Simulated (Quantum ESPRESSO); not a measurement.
# Angle-resolved view of the (110) face of bcc W (10-atom slab), part 2 of 2

Wanted: the bands by layer, the work function or ionisation potential, and valence spectra of the (110) face of bcc W (10-atom slab). Spin–orbit coupling is left out of the bands unless a step names it.

What experiments report for this system:
- Work function, clean W(110), literature thermionic value: 5.25 eV (thermionic emission (literature); single crystal used for calibration; Literature thermionic value used here to calibrate the spectrometer). Quoted in “Viable thermionic emission from graphene-covered metals”, 2012, arxiv:1204.5260.
- Relaxation, clean W(110), change of first interlayer spacing d12: -3.1 % (earlier experiment quoted in table; clean W(110) surface; quoted from earlier experiment; caption says percentage is of the bulk lattice constant, not explicitly of the interlayer spacing). Quoted in “Strain relaxation in small adsorbate islands: O on W(110)”, 2008, arxiv:0804.3953.
- Band energy, binding energy below Fermi level of the surface-state Dirac point at kx = 0.40 A^-1, ky = 0, in the projected bulk gap: 0.84 eV (spin-resolved time-of-flight momentum microscopy (ARPES); clean W(110) single-crystal surface; Crossing energy read from momentum-microscopy sections; another surface band crosses the cone slightly below the Dirac point.). “Spin texture of time-reversal symmetry invariant surface states on W(110)”, 2016, pmc:4942615.

Quantum ESPRESSO 7.5; DFT, PBEsol, plane waves, ultrasoft GBRV pseudopotentials, scalar-relativistic.

So far, work function, upper face (eV): step 4 (planar potential and vacuum level) 4.91.

## 6. Bands by layer

The bands are solved at chosen points on the fixed potential, and their plane-wave coefficients give each state's share by layer.

The input, bands.in:

```
&control
  calculation = 'bands'
  prefix = 'pes'
  outdir = './tmp'
  pseudo_dir = './pp'
  verbosity = 'high'
/
&system
  ibrav = 0
  nat = 10
  ntyp = 1
  ecutwfc = 40.0
  ecutrho = 200.0
  occupations = 'smearing'
  nbnd = 80
  smearing = 'fd'
  degauss = 0.00367
/
&electrons
  conv_thr = 6e-08
  mixing_beta = 0.3
  electron_maxstep = 120
  mixing_mode = 'local-TF'
  diago_full_acc = .true.
/
ATOMIC_SPECIES
W 183.8400 w_pbesol_v1.2.uspp.F.UPF
CELL_PARAMETERS angstrom
 3.164999890 0.000000000 0.000000000
 1.582499940 2.237993580 0.000000000
 0.000000000 0.000000000 34.141936210
ATOMIC_POSITIONS crystal
W 0.000000000 0.000000000 0.793393370
W 0.500000000 0.000000000 0.730387630
W 0.000000000 0.000000000 0.664092760
W 0.500000000 0.000000000 0.598324520
W 0.000000000 0.000000000 0.532774840
W 0.500000000 0.000000000 0.467225160
W 0.000000000 0.000000000 0.401675480
W 0.500000000 0.000000000 0.335907240
W 0.000000000 0.000000000 0.269612370
W 0.500000000 0.000000000 0.206606630
K_POINTS crystal
38
 0.50000000 0.00000000 0.00000000 1
 0.45000000 0.00000000 0.00000000 1
 0.40000000 0.00000000 0.00000000 1
 0.35000000 0.00000000 0.00000000 1
 0.30000000 0.00000000 0.00000000 1
 0.25000000 0.00000000 0.00000000 1
 ! [... 30 more points ...]
 0.44444444 -0.44444444 0.00000000 1
 0.47222222 -0.47222222 0.00000000 1
```

On the command line:

```
OMP_NUM_THREADS=1 mpirun -n 4 pw.x -nk 4 -in bands.in > bands.out
```

It took 2.6 min on 4 MPI ranks of Arm Neoverse V2, shared host; 10 min of CPU time.

A(k,E), total over k along the path and E. Zero: Fermi level.

Ten even steps from '_' (0.1 eV⁻¹) to '@' (12.6 eV⁻¹), each cell a mean:
```
----++**====--______==--==----**++====--____::::::::....::--
....::====::--::__::====--....--==--::--::::----::::::..--::
..____::....::--..++==--::..__..::..::::--++====::::::::--..
::..__..::::----++**====--..____::::------++==----..::--::::
....____----::--++==::..::::..__..--::::==::____::--::::....
::::..__------++==**::....::::__..==------______--..::::::::
..::::..::++##%%##--..::::..--..::--**##==::..::::....::::..
::::--==**%%%%@@@@::::....::--====##%%%%@@**++++....::----::
::--**%%##**++**##==::::::::--####**++++%%@@++==------++--::
..--++%%**--::======::::....--####++::::--**##======++--::..
--==**++--::::--::----::::--++++==--::::====****==========--
####**++==----::..::----==####**==------::::==****++++##**##
++--......::..____--::..--==::......::..__..----==++++++==++
......____________::::::........____________----==##%%--::..
::::--::________..++++==--::::--..________::--==%%@@##==::::
::::::--..______----**++--::::::::________--::++**::..++--::
--::..::::____..::..--**==--::..::..____::..::--______::==--
====::..::::..--....::==++==--....--..::--..::..________--==
--==--....--==::......::::--==....::==--......__________..--
____::......::......________..::....::........______________
____................__________..............________________
______::..____....____________....______....________________
```
Columns: k along the path (Å⁻¹) from 0 to 6.16 (not evenly spaced); rows upwards: E (eV) from -7.7 to 1.71.

A(k,E), top over k along the path and E. Zero: Fermi level.

Ten even steps from '_' (0.02 eV⁻¹) to '@' (2.64 eV⁻¹), each cell a mean:
```
----**++----::____::++==++--==##==----::__..::--::::....::--
::..::--::..::..__::==++==....----::..::::::----::::....::--
::..__--..::::::::**==--::--__::::..::::--======--....::--::
..::__::::====--****==--::....__--::====--++==----::::--==..
..::__..====--==**----........__::==----++--..__::**++--::..
::::::__====--##++**::__..::--__::++--==++..____==--====..::
..::------**%%@@##++........::::==--##%%**--::--==::::::::..
::::==****%%%%##%%::......::::++++##%%%%%%@@##**::::::------
::--++##**++====##--::::::::--**##++====++**++--::----==--::
..--****==::::--====--::....==**++--::::--++++------==--::..
==**++==--::::--::----::--++**++--::::::--==****========++==
##++====------....::::::==**++====------..::==++++++++**++##
--::..........____::::..::::............____----==++**==----
__....____________::--::..__....__________..----==####--::..
::----::________..++++++==------..________::::==##**++==----
--::::--..______--::++==--::::::--________--::==--..__------
--::::..--____..::..--++==--::..::::____--....::______..----
==--::..::--..--....::--====--....--..::--......________::==
::::::....--==............::--......==--......____________::
____................__________::..............______________
______......__....____________......____....________________
______....____....______________....____....________________
```
Columns: k along the path (Å⁻¹) from 0 to 6.16 (not evenly spaced); rows upwards: E (eV) from -7.7 to 1.71.

A(k,E), middle over k along the path and E. Zero: Fermi level.

Values in eV⁻¹, 12 rows by 16 columns, each cell a mean:
```
0.89 1.76 1.80 1.23 0.15 1.06 1.06 0.93 2.08 1.62 1.06 0.67 1.03 1.05 0.70 1.08
0.43 0.31 0.72 0.88 0.98 1.81 1.03 0.29 0.51 0.68 1.08 1.69 1.32 0.95 1.10 0.68
0.97 0.15 0.80 1.06 1.98 1.15 1.04 0.76 0.22 0.97 1.06 0.91 0.41 0.51 0.45 0.93
0.83 0.58 1.27 2.39 2.18 0.77 0.68 1.01 0.36 1.72 2.11 0.56 0.74 0.47 0.81 0.83
1.11 2.22 2.74 2.55 2.87 1.18 0.79 1.20 2.60 2.68 2.86 3.34 1.67 1.22 1.50 1.23
0.94 2.40 1.79 1.08 1.53 1.16 0.74 1.32 2.53 1.40 1.19 2.19 2.06 1.78 1.82 0.96
2.73 1.83 1.24 1.05 0.68 0.98 1.56 2.56 1.58 1.19 0.97 0.98 1.98 2.09 2.45 2.63
0.53 0.52 0.18 0.16 0.35 1.35 0.66 0.56 0.41 0.17 0.15 0.61 1.42 2.88 2.10 0.65
0.97 0.90 0.41 0.10 0.90 2.12 1.80 0.87 0.95 0.16 0.13 0.88 1.94 1.58 1.45 1.26
1.57 0.75 0.95 0.59 0.83 1.00 1.95 1.44 0.66 0.89 0.76 0.74 0.73 0.16 0.39 1.54
0.83 0.99 0.59 1.04 0.52 0.57 0.59 0.98 0.74 0.78 0.89 0.62 0.24 0.06 0.07 0.51
0.09 0.51 0.44 0.37 0.55 0.14 0.08 0.09 0.64 0.38 0.39 0.50 0.06 0.03 0.04 0.07
```
Columns: k along the path (Å⁻¹) from 0 to 6.16 (not evenly spaced); rows upwards: E (eV) from -7.7 to 1.71.

Peaks of A(k,E) at the labelled points: for each region the eleven nearest the zero at most, each over 6 % of that point's highest, and the highest may be left out; weight and spread sum the levels within three half widths or 0.3 eV, so near peaks share levels. Peaks of the spectral function, the first 40 of 148 rows:

```csv
point,weight on,E (eV),A (1/eV),weight near the peak,rms spread of levels (eV)
"(½,0)",total,-6,6.468,6,0.241
"(½,0)",total,-5.62,5.799,6,0.327
"(½,0)",total,-5.18,5.437,4,0.222
"(½,0)",total,-4.68,5.105,2,0
"(½,0)",total,-3.46,11.31,8,0.154
"(½,0)",total,-1.98,4.993,2,0
"(½,0)",total,-1.44,4.957,2,0
"(½,0)",total,-0.66,4.771,2,0
"(½,0)",total,0.14,4.763,2,0
"(½,0)",total,0.98,4.954,2,0
"(½,0)",top,-5.18,1.012,0.845,0.218
"(½,0)",top,-4.68,1.402,0.588,0
"(½,0)",top,-3.1,2.335,1.816,0.181
"(½,0)",top,-3.02,2.334,1.816,0.181
"(½,0)",top,-1.98,0.84,0.314,0
"(½,0)",top,-1.44,1.138,0.473,0
"(½,0)",top,-0.68,0.952,0.399,0
"(½,0)",top,0.14,0.68,0.262,0
"(½,0)",top,0.98,1.594,0.689,0
"(½,0)",middle,-6.2,2.494,1.291,0.093
"(½,0)",middle,-5.62,1.762,1.725,0.299
"(½,0)",middle,-5.18,2.081,1.458,0.219
"(½,0)",middle,-4.7,0.805,0.232,0
"(½,0)",middle,-3.46,4.083,2.863,0.142
"(½,0)",middle,-1.98,1.8,0.758,0
"(½,0)",middle,-1.44,1.249,0.481,0
"(½,0)",middle,-0.66,1.186,0.478,0
"(½,0)",middle,0.14,2.189,0.976,0
"(½,0)",middle,0.98,0.624,0.181,0
Γ,total,-6.22,6.954,4,0.085
Γ,total,-3.46,5.026,3,0.115
Γ,total,-3.02,3.785,4,0.298
Γ,total,-2.64,3.551,3,0.301
Γ,total,-2.24,4.029,4,0.321
Γ,total,-1.22,13.08,11,0.222
Γ,total,-0.38,4.341,2,0.087
Γ,total,0.42,4.138,3,0.183
Γ,total,0.68,3.59,3,0.183
Γ,total,1.18,3.406,3,0.194
Γ,total,1.62,6.621,4,0.101
```

States with weight above 0.08 nearest the zero at (½,0) of the zone, within the window kept, -8.0 to 1.7 eV (levels that the program groups as degenerate share a row):

```csv
E (eV),"weight, total","weight, top","weight, middle"
-3.55,2.00,0.15,0.94
-3.47,2.00,0.26,0.55
-3.34,2.00,0.20,0.91
-3.14,2.00,0.63,0.47
-2.96,2.00,0.73,0.18
-1.98,2.00,0.31,0.76
-1.43,2.00,0.47,0.48
-0.67,2.00,0.40,0.48
0.15,2.00,0.26,0.98
0.98,2.00,0.69,0.18
```

States with weight above 0.08 nearest the zero at Γ of the zone, within the window kept, -8.0 to 1.7 eV (levels that the program groups as degenerate share a row):

```csv
E (eV),"weight, total","weight, top","weight, middle"
-1.17,2.00,0.85,0.05
-1.14,1.00,0.08,0.51
-1.05,1.00,0.19,0.26
-0.86,1.00,0.23,0.12
-0.41,1.00,0.29,0.32
-0.24,1.00,0.21,0.41
0.25,1.00,0.23,0.32
0.44,1.00,0.39,0.05
0.70,1.00,0.27,0.23
1.16,1.00,0.16,0.27
```

States with weight above 0.08 nearest the zero at (½,½) of the zone, within the window kept, -8.0 to 1.7 eV (levels that the program groups as degenerate share a row):

```csv
E (eV),"weight, total","weight, top","weight, middle"
-3.55,2.00,0.15,0.94
-3.47,2.00,0.26,0.55
-3.34,2.00,0.20,0.91
-3.14,2.00,0.63,0.47
-2.96,2.00,0.73,0.18
-1.98,2.00,0.31,0.76
-1.43,2.00,0.47,0.48
-0.67,2.00,0.40,0.48
0.15,2.00,0.26,0.98
0.98,2.00,0.69,0.18
```

## 7. Summary of results

| Property | Result |
| --- | --- |
| work function | 4.91 eV |
| W 5d centre of the filled part above −10 eV, from the plotted curve, middle | -3.17 eV |
| W 5d centre of the filled part above −10 eV, from the plotted curve, layer 3 | -3.14 eV |
| W 5d centre of the filled part above −10 eV, from the plotted curve, layer 1 | -2.47 eV |

What this shows: The Fermi level of the (110) face of bcc W (10-atom slab) lies 4.91 eV below the vacuum. Only the strongest levels a point were stored, too few to count surface states. At 21.2 eV the valence spectrum has its highest listed peaks within 10.8 eV at 0.2 eV (W 5d), 1.9 eV (W 5d), 3.1 eV (W 5d) and 4.6 eV (W 5d). At 1486.7 eV the valence spectrum has its highest listed peaks within 11 eV at 0.2 eV (W 5d), 2.0 eV (W 5d), 3.2 eV (W 5d) and 4.6 eV (W 5d). The shell named is the one with most of the intensity, cross sections included, not always the one with most states there. Against experiment, the work function is 4.91 eV here and 5.25 eV measured (quoted in “Viable thermionic emission from graphene-covered metals”, 2012, arxiv:1204.5260), 0.34 eV lower in the calculation. Papers on this face give 5.22 to 5.25 eV, so a single measurement carries that much doubt. Small or evenly spaced maxima in the DOS and spectra can be ripples of the k-mesh or the slab's few quantum-well levels. Spin–orbit coupling is left out, which matters for the heavy atoms here.

[Logs are printed without paths, hosts, clocks, repeated set-up lines and the standing remarks that a program may print on its own settings, such as how far it seeks lower states.]

[Hosts, paths, dates, database ids (printed as entryN), source tags and the programs' standing remarks are cut or masked in the printed files.]

[Maps of the electrostatic potential energy from the unnamed code leave out the sawtooth potential of an applied field or a dipole correction, so their vacuum need not be flat; work functions include it.]
